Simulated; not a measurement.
# V_N (+2) in a 54-atom cell of GaN (F-43m), part 2 of 2

One charge state (+2) of a vacancy in GaN (F-43m), run in a cell of 54 host atoms with 1 N taken out.

Plane-wave PAW DFT, r2SCAN; relaxation and single points of a defect supercell at fixed charge in a uniform background.

So far: Set-up; Relaxation, r2SCAN.

## (3) Single point

Level of this step: plane-wave PAW DFT, r2SCAN; single point of a charged defect supercell on the structure relaxed with r2SCAN; PAW set soft_1.

This run also reports how far each state near the gap is spread, and the spin density at the nuclei.

Input file qp2_M1.point/input.yaml:

```yaml
crystal:
  checkpoint: "../qp2_M1.relax.run"
  host: checkpoint
total_charge: 2
basis:
  ecutwfc: 500
  xc_grid: 2
hamiltonian:
  xc: r2scan
  pseudopotentials: { kind: paw, paw: { folder: soft_1 } }
kpoints:
  mp_grid: { grid: [2, 2, 2], shift: [0.5, 0.5, 0.5] }
magnetization:
  spin_polarized: true
  initial_magnetization: 1
  spin_locking: { lock_magnetization: hard }
scf:
  occupations: { method: fixed }
  max_iter: 60
output:
  forces: true
  eigenvalues: true
  charged_corrections:
    epsilon: 6.0
    static_epsilon: 10.56
    defect_position: [0.416667, 0.416667, 0.416667]
  eigenstates: { localisation: true }
  populations: true
  efg: {}
  band_densities: [{ bands: [v1, v1] }, { bands: [c1, c1] }]
  write_density: true
  write_potential: true
  volumetric_format: npy
  elf: true
checkpoint:
  read: "../qp2_M1.relax.run"
  write: "../qp2_M1.point.run"
  compress: false
  write_wavefunctions: false
  write_every: 100000
```

Command:

```console
$ dft run input.yaml --threads 4 --pin off --max-ram 15073MiB --backend cpu --events-out ev --progress --plain --runs-dir out
```

Numbers of over 12 decimals in the logs are rounded to 6 here.

Log:

```text
[...]
crystal.checkpoint: the structure is that of <dir>, a `relax` run, at its step 6: its result, under r2scan at a charge of 2 e; 53 atoms read, 0 with a starting moment; crystal.structure_sha256 for this input is
[...]
Crystal: 53 atoms, lattice volume = 642.416 Å³
Basis set: ecut = 500 eV, 16361 PW (Γ), exchange–correlation on 144×144×144 points (8 copies of the dense FFT grid, shifted against one another)
Bands: 293, of which v1, the nominal top of the filled ones, is band 240 counted from 1 (239 counted from 0)
Symmetry: 1 space group operations
[...]
k-points: 4 of 8 (time reversal used)
[...]
Stability of the state it starts from, as read at its close in the collinear treatment: not read, because the mixer in use, unlike msr1, does not test its closes by its own steps (another_mixer); its run was given moments
Starting moments: Σ|m| = 1 μB on 53 of 53 sites; this step starts from the density that it was given
[...]
SCF iter   1: F=—  HF=-112392.925560 eV  |F-HF|=—  |Δ(HF+E_count)|=         —  Δρ=1.46e-6 (↑1.40e-6 ↓1.46e-6)  dr2=3.95e-8  dr2_τ=7.87e-11  dr2_m=1.45e-11  M=1.000 μB ∫|m|=1.078 μB  β_m=1.20  ethr=2.61e-11  ⟨swp⟩=3.5  Hψ=5776  notcnv=0
[...]
SCF iter   2: F=-112392.925560 eV  HF=-112392.925560 eV  |F-HF|=7.93e-9  |Δ(HF+E_count)|=   1.08e-8  Δρ=1.12e-6 (↑1.12e-6 ↓1.11e-6)  dr2=2.47e-8  dr2_τ=4.78e-11  dr2_m=9.95e-13  M=1.000 μB ∫|m|=1.078 μB  ethr=8.26e-12  ⟨swp⟩=5.5  Hψ=10036  notcnv=0
SCF 1 converged in 2 iterations: F = -112392.925560 eV  dr2 = 2.47e-8
[...]
this state was not tested for a lower state beside it, because the mixer in use, unlike msr1, does not test its closes by its own steps (another_mixer; see scf.mixing.algorithm and scf.lower_state_search)
SCF converged after 2 iterations
Magnetization: 1.0000 μB (240.0000 up, 239.0000 down)
Absolute magnetization: 1.0830 μB (∫|ρ↑−ρ↓|, with the PAW one-centre terms)
[...]
Per-site moments (μB) at R_I (Å): [(-1.402460881218341e-5, 0.814144), (0.000973298, 0.812521), (0.00225856, 0.812521), [... 50 left out ...]
Free energy (F): -112392.925560 eV
[...]
Internal energy: -112392.925560 eV  (E = F + TS)
E sigma→0 (E₀):  -112392.925560 eV
Fermi energy:    9.111937 (↑ 9.111937, ↓ 8.520815) eV
[...]
--- Forces (eV/Å), atoms counted from 1 ---
  atom   1  Ga    -0.00307452    -0.00254506     0.00105456
  atom   2  N     -0.00073495     0.00061424     0.00019389
  [... 9 atoms left out ...]
  atom  12  N     -0.01321112     0.00837523     0.01413031
  [... 11 atoms left out ...]
  atom  24  N      0.00515743    -0.01298121     0.01559064
  [... 2 atoms left out ...]
  atom  27  Ga     0.00334000     0.00276004     0.00291045
  atom  28  Ga    -0.00265833    -0.00192579    -0.00010066
  atom  29  N     -0.01420167    -0.01431953    -0.00581293
  [... 2 atoms left out ...]
  atom  32  Ga    -0.00256683     0.00055871    -0.00308641
  atom  33  N     -0.01364445    -0.00432642    -0.01437780
  [... 5 atoms left out ...]
  atom  39  N      0.01348830    -0.01371781     0.00423002
  [... 4 atoms left out ...]
  atom  44  Ga    -0.00017869    -0.00397539    -0.00455116
  atom  45  N     -0.00557596    -0.01199119    -0.00932079
  [... 8 atoms left out ...]
  max |Σ_I F_I| component: 6.79e-3 eV/Å
--- PAW observables at the nuclei: V_zz in 10²¹ V/m², potentials from the cell's mean, atoms counted from 1 ---
  [... 22 lines on atoms farther from the defect left out ...]
  atom  12  N  V_zz =    +1.159635   η = 0.9104   by run symmetry: allowed
            electrostatic potential = -516.655878 V   contact ρ = 1412.894464 e/Å³   contact ρ_s (e/Å³): all electrons +0.088820, valence +0.123651
  [... 22 lines on atoms farther from the defect left out ...]
  atom  24  N  V_zz =    +1.159014   η = 0.9105   by run symmetry: allowed
[...]
atom  27  Ga V_zz =   +20.365714   η = 0.0001   by run symmetry: allowed
[...]
atom  28  Ga V_zz =   +20.596904   η = 0.0041   by run symmetry: allowed
[...]
atom  29  N  V_zz =    +1.255015   η = 0.8690   by run symmetry: allowed
[...]
atom  32  Ga V_zz =   +20.602851   η = 0.0043   by run symmetry: allowed
[...]
atom  33  N  V_zz =    +1.254828   η = 0.8689   by run symmetry: allowed
[...]
atom  39  N  V_zz =    +1.158528   η = 0.9117   by run symmetry: allowed
[...]
atom  44  Ga V_zz =   +20.606006   η = 0.0035   by run symmetry: allowed
[...]
atom  45  N  V_zz =    +1.253749   η = 0.8722   by run symmetry: allowed
[...]
--- Charged-cell corrections in eV (Makov–Payne, q = +2.000 e, ε = 6.000 of the electrons, 10.560 with the ions) ---
[...]
E_corr1          = +1.606687  (monopole, q²α_M/2εL)
  F Makov-Payne    = n/a  (the rows are of the electrons' constant alone; dft place-levels tells what screens the charge)
[...]
--- Band table (eV; the first three rows and the last of 8) ---
[...]
[... further k-points left out ...]
--- Löwdin populations: 53 sites ---
  site symbol       q [e]    m [muB]
     0     Ga     12.1480    -0.0002
     1      N      5.7738     0.0011
  [... 9 atoms left out ...]
    11      N      5.7627     0.0314
  [... 11 atoms left out ...]
    23      N      5.7627     0.0313
  [... 2 atoms left out ...]
    26     Ga     12.2203     0.1522
    27     Ga     12.2171     0.1454
    28      N      5.7625     0.0291
  [... 2 atoms left out ...]
    31     Ga     12.2170     0.1453
    32      N      5.7625     0.0291
  [... 5 atoms left out ...]
    38      N      5.7628     0.0313
  [... 4 atoms left out ...]
    43     Ga     12.2170     0.1453
    44      N      5.7625     0.0291
  [... 8 atoms left out ...]
  spilling = 0.001614 (of n_electrons = 479.000000)
--- Band densities, each state counted as filled ---
  window                                       electrons  max residual (eV)  cut levels
  bands: [v1, v1]                    1.000000 + 1.000000             5.0e-5           0
  bands: [c1, c1]                    1.000000 + 1.000000             3.9e-5           0
```

Run time: 1.9 min. Hardware: 4 threads of Arm Neoverse V2, shared host; peak memory 4.8 GiB.

From eigenstates.tsv, first k-point; energies on the run's zero. The participation number counts the atoms that a state is spread over, of 53; bands count from 0.

| spin | band | energy (eV) | occupation | participation | largest share on | share |
| --- | --- | --- | --- | --- | --- | --- |
| down | 233 | 7.876 | 1.00 | 27.4 | N51 | 0.07 |
| down | 234 | 7.895 | 1.00 | 32.5 | N18 | 0.04 |
| down | 235 | 8.082 | 1.00 | 33.3 | N41 | 0.05 |
| down | 236 | 8.082 | 1.00 | 33.2 | N49 | 0.05 |
| down | 237 | 8.521 | 1.00 | 28.0 | N51 | 0.06 |
| down | 238 | 8.521 | 1.00 | 27.9 | N6 | 0.06 |
| down | 239 | 9.532 | 0.00 | 13.0 | Ga28 | 0.13 |
| down | 240 | 11.437 | 0.00 | 48.6 | Ga27 | 0.05 |
| down | 241 | 12.308 | 0.00 | 14.0 | Ga27 | 0.22 |
| down | 242 | 12.682 | 0.00 | 11.0 | Ga28 | 0.23 |
| down | 243 | 12.682 | 0.00 | 11.0 | Ga32 | 0.22 |
| up | 234 | 7.874 | 1.00 | 31.7 | N18 | 0.05 |
| up | 235 | 8.066 | 1.00 | 32.9 | N41 | 0.05 |
| up | 236 | 8.066 | 1.00 | 32.9 | N49 | 0.05 |
| up | 237 | 8.510 | 1.00 | 27.6 | N51 | 0.06 |
| up | 238 | 8.510 | 1.00 | 27.5 | N6 | 0.06 |
| up | 239 | 8.667 | 1.00 | 14.2 | Ga28 | 0.12 |
| up | 240 | 11.316 | 0.00 | 47.1 | Ga27 | 0.06 |
| up | 241 | 12.069 | 0.00 | 12.2 | Ga27 | 0.24 |
| up | 242 | 12.389 | 0.00 | 9.2 | Ga28 | 0.26 |
| up | 243 | 12.389 | 0.00 | 9.2 | Ga32 | 0.23 |
| up | 244 | 13.141 | 0.00 | 37.3 | Ga27 | 0.09 |

Under r2SCAN at the first k-point of a 2×2×2 shifted mesh, the highest filled state is spin up, spread over 14 of 53 atoms, and the lowest empty one, 0.87 eV above it, is spin down, spread over 13 of 53 atoms.

Löwdin populations of the atoms near the centre, and their excess over far atoms of the same element, which can also hold differences between inequivalent host sites (the log counts sites from 0):

| atom | distance from the centre (Å) | electrons | excess |
| --- | --- | --- | --- |
| Ga28 | 2.20 | 12.217 | 0.066 |
| Ga44 | 2.21 | 12.217 | 0.066 |
| Ga27 | 2.21 | 12.220 | 0.070 |
| Ga32 | 2.21 | 12.217 | 0.066 |
| N29 | 3.23 | 5.762 | -0.013 |
| N45 | 3.23 | 5.762 | -0.013 |
| N24 | 3.23 | 5.763 | -0.012 |
| N39 | 3.23 | 5.763 | -0.012 |

The atoms' spheres hold 0.37 of the 1 μB, none over 0.03 μB.

Contact couplings A = (2/3) μ0 ge μB gN μN ρs / (2S h), for each element's most abundant magnetic isotope:

| atom | isotope | distance from the centre (Å) | contact spin density (e/Å³) | A (MHz) |
| --- | --- | --- | --- | --- |
| Ga27 | 69Ga | 2.21 | 0.544 | 86.7 |
| Ga28 | 69Ga | 2.20 | 0.380 | 60.6 |
| Ga44 | 69Ga | 2.21 | 0.379 | 60.4 |
| Ga32 | 69Ga | 2.21 | 0.378 | 60.3 |
| Ga9 | 69Ga | 4.97 | 0.223 | 35.6 |
| Ga25 | 69Ga | 4.97 | 0.223 | 35.6 |
| Ga21 | 69Ga | 4.98 | 0.223 | 35.6 |
| Ga3 | 69Ga | 4.98 | 0.166 | 26.5 |
| Ga19 | 69Ga | 4.97 | 0.166 | 26.5 |
| Ga7 | 69Ga | 4.98 | 0.166 | 26.5 |

Spin density in the ac plane at fractional y = 0.417, through the centre, with atoms of N within 0.45 Å of it.

Ten even steps from '0' (-0.001 e/Å³) to '9' (0.051 e/Å³), each cell a mean:
```
000000000001100000000011000
000000000000000000000000000
000000000010000000000000000
210000000022100000000000001
362000000025200000000000001
153310000125300000000000000
005930000049300000000000000
001420000003310000000000000
000000012100000000000000000
000000134531000000000000000
000000136774200000000000000
000000136887521000000000000
112200136899753100221210001
365820136899975300384621001
243530036899998520044331001
010110014788888741001000000
000000002466666542000000000
000000000123333321000000000
000000000000111100000000000
000000000010000000010000000
000000000157200000374000000
000000000027410000275100000
000000000036200000003730000
000000000013300000001331000
```
Columns run along a (9.7 Å), rows up along c (9.7 Å). Atoms in or near the plane, at fractional coordinates: N at (0.08, 0.08), N at (0.08, 0.42), N at (0.08, 0.75), N at (0.42, 0.08), N at (0.42, 0.75), N at (0.75, 0.08), N at (0.75, 0.42), N at (0.75, 0.75).

Valence density in the ac plane at fractional y = 0.417, through the centre, with atoms of N within 0.45 Å of it. It is the smooth field of the valence electrons, not physical close to the nuclei.

Ten even steps from '_' (0.0 e/Å³) to '@' (3.3 e/Å³), each cell a mean:
```
::........__..::--::..__....____::--::..__....__..::--
::..____________......____________......____________..
....______________....______________....______________
::::..__________..::::..__________..::::..__________..
--##**::________..--##**::________..--##**::________..
--%%@@##::______..--%%@@##::______..--%%@@##::______..
::++@@%%==........::++%%%%==..____..::++@@@@==....__..
..::--==--....::::....--==--....::::..::--==--....::::
::........____......____....____..--::........__..::--
....______________________________......____________..
....________________________________....______________
::::..____________________________..::::..__________..
--##**--__________________________..--##**--________..
--%%@@##::________________________..--%%@@##::______..
::++%%%%==..________________________::++%%%%==..____..
..::--==--........________________....::--==--....::::
::............::::..______________..::........__..::--
::..__________......______________......____________..
....____________......______________....______________
::::..__________..::::..__________..::::..__________..
--##**::________..--##**::________..--****::________..
--%%@@##::______..--%%@@##::______..--%%@@##::______..
::++@@@@==....__..::++@@@@==..____..::++@@@@==..____..
..::--==--....::::....--==--....::::..::--==--....::::
```
Columns run along a (9.7 Å), rows up along c (9.7 Å). Atoms in or near the plane, at fractional coordinates: N at (0.08, 0.08), N at (0.08, 0.42), N at (0.08, 0.75), N at (0.42, 0.08), N at (0.42, 0.75), N at (0.75, 0.08), N at (0.75, 0.42), N at (0.75, 0.75).

Electrostatic potential energy in the ac plane at fractional y = 0.417, through the centre, with atoms of N within 0.45 Å of it. With pseudopotentials it is smooth inside the atoms' cores, unlike the true potential.

Values in eV, 13 rows by 16 columns, each cell a mean:
```
  2   7  11   8   2   4   4  11  10   3   4   2  10  11   5   3
  3   8  12  12   9   4   6  11  13  11   6   4  10  13  12   8
-13 -20   5  10  10  -1 -24  -3  12  12   7 -21 -12  10  12  11
 -4 -31 -15   4   2   1 -24 -27   4   3   4 -14 -32  -2   4   4
  2   6   8   7   1   1   6   7   9   2   5   3   6   9   3   5
  2   8  12  12   8   5   8  12  13   9   3   3  10  13  11   4
 -5  -6  11  13  12  12  12  12  13  13   8  -9   1  12  12  11
-11 -37 -11   9   9  11  13  13  11   9   7 -24 -34   1   7   7
  3  -2  -1   3   1   3  10  12  10   2   1   1  -5   4   2   4
  1   7  12   8   1   0   6  12  12   7   1   1   7  12   8   2
  2   5  12  12  10   4   2  11  13  12   9   0   7  12  12  10
-15 -33  -2  10   9  -2 -33 -15  10  10   7 -27 -26   6   9  10
  1 -17 -10   4   2   3 -10 -18   4   1   3  -4 -21  -1   2   3
```
Columns run along a (9.7 Å; values clipped at the 3rd and 97th percentile), rows up along c (9.7 Å). Atoms in or near the plane, at fractional coordinates: N at (0.08, 0.08), N at (0.08, 0.42), N at (0.08, 0.75), N at (0.42, 0.08), N at (0.42, 0.75), N at (0.75, 0.08), N at (0.75, 0.42), N at (0.75, 0.75).

From the caveats of place-levels on the r2SCAN run of this state at a 2×2×2 shifted mesh, each cut to its opening words:

- charge +2 (1 μB): it parts from the run at its places by a charge that spreads by about 1.5 Å along one vector (1.4 Å or more is wide), by its potential at epsilon 6, taken for [...]
- charge +2 (1 μB): its alignment with the host at atomic sites is doubtful: the mean over the far sites moves by -0.2433 eV from their farther parts to their nearer, more than [...]
- charge +2 (1 μB): flagged: stability check not made

## (4) Summary of results

```yaml
charge: +2
total_moment: 1.00 μB, locked in the input
energy_gained_in_the_first_finished_relaxation_of_this_state_as_set_up: 2.05 eV, from the randomly displaced start
largest_displacement_from_the_ideal_sites: 0.23 Å
atoms_nearest_to_the_centre: Ga 2.20, Ga 2.21, Ga 2.21, Ga 2.21, N 3.23, N 3.23, N 3.23, N 3.23, N 3.23, N 3.23, N 3.23, N 3.23, N 3.23, N 3.23 Å
correction_by_place_levels_image_charge_and_alignment_r2scan: 0.49 eV
highest_filled_state_at_the_first_k_point: spin up, spread over 14 of 53 atoms
lowest_empty_state_at_the_first_k_point: 0.87 eV above it, spin down, spread over 13 of 53 atoms
largest_contact_hyperfine_coupling: 87 MHz (69Ga, Ga27)
```

What this shows: At charge +2 the cell relaxes by 2.05 eV from its start (a figure that depends in part on that start) in its first finished relaxation; after the last one (r2SCAN) atoms stand up to 0.23 Å from the ideal sites; at the first k-point the highest filled state is spread over 14 of 53 atoms and the lowest empty one lies 0.87 eV above it. place-levels (r2SCAN) holds charge +2 at 1 μB, and puts (+3/+2) at -0.07 eV and (+2/+1) at 0.07 eV above the valence top, with a gap of 1.87 eV. The energy fell by 2.053 eV from the randomly displaced start; against the sites as typed, Ga32 ends farthest off, by 0.23 Å, once the mean shift is taken out. Against a neutral run at the same places, place-levels reads the difference in charge as wide (1.45 Å where it is widest against the cell, wide from 1.37 Å); the carrier so read can be that of either run. What this leaves open: r2SCAN makes the gap too small and tends to spread out bound carriers.

[Logs are printed without paths, hosts, clocks, repeated set-up lines and the standing remarks that a program may print on its own settings, such as how far it seeks lower states.]

[Hosts, paths, dates, database ids (printed as entryN), source tags and the programs' standing remarks are cut or masked in the printed files.]

[A defect's name tells the site on which it was built; relaxed atoms can leave that site.]

[For some hosts the program warned that the k-mesh of the response run may be too coarse for force constants and the static dielectric constant; such warnings are not shown here.]
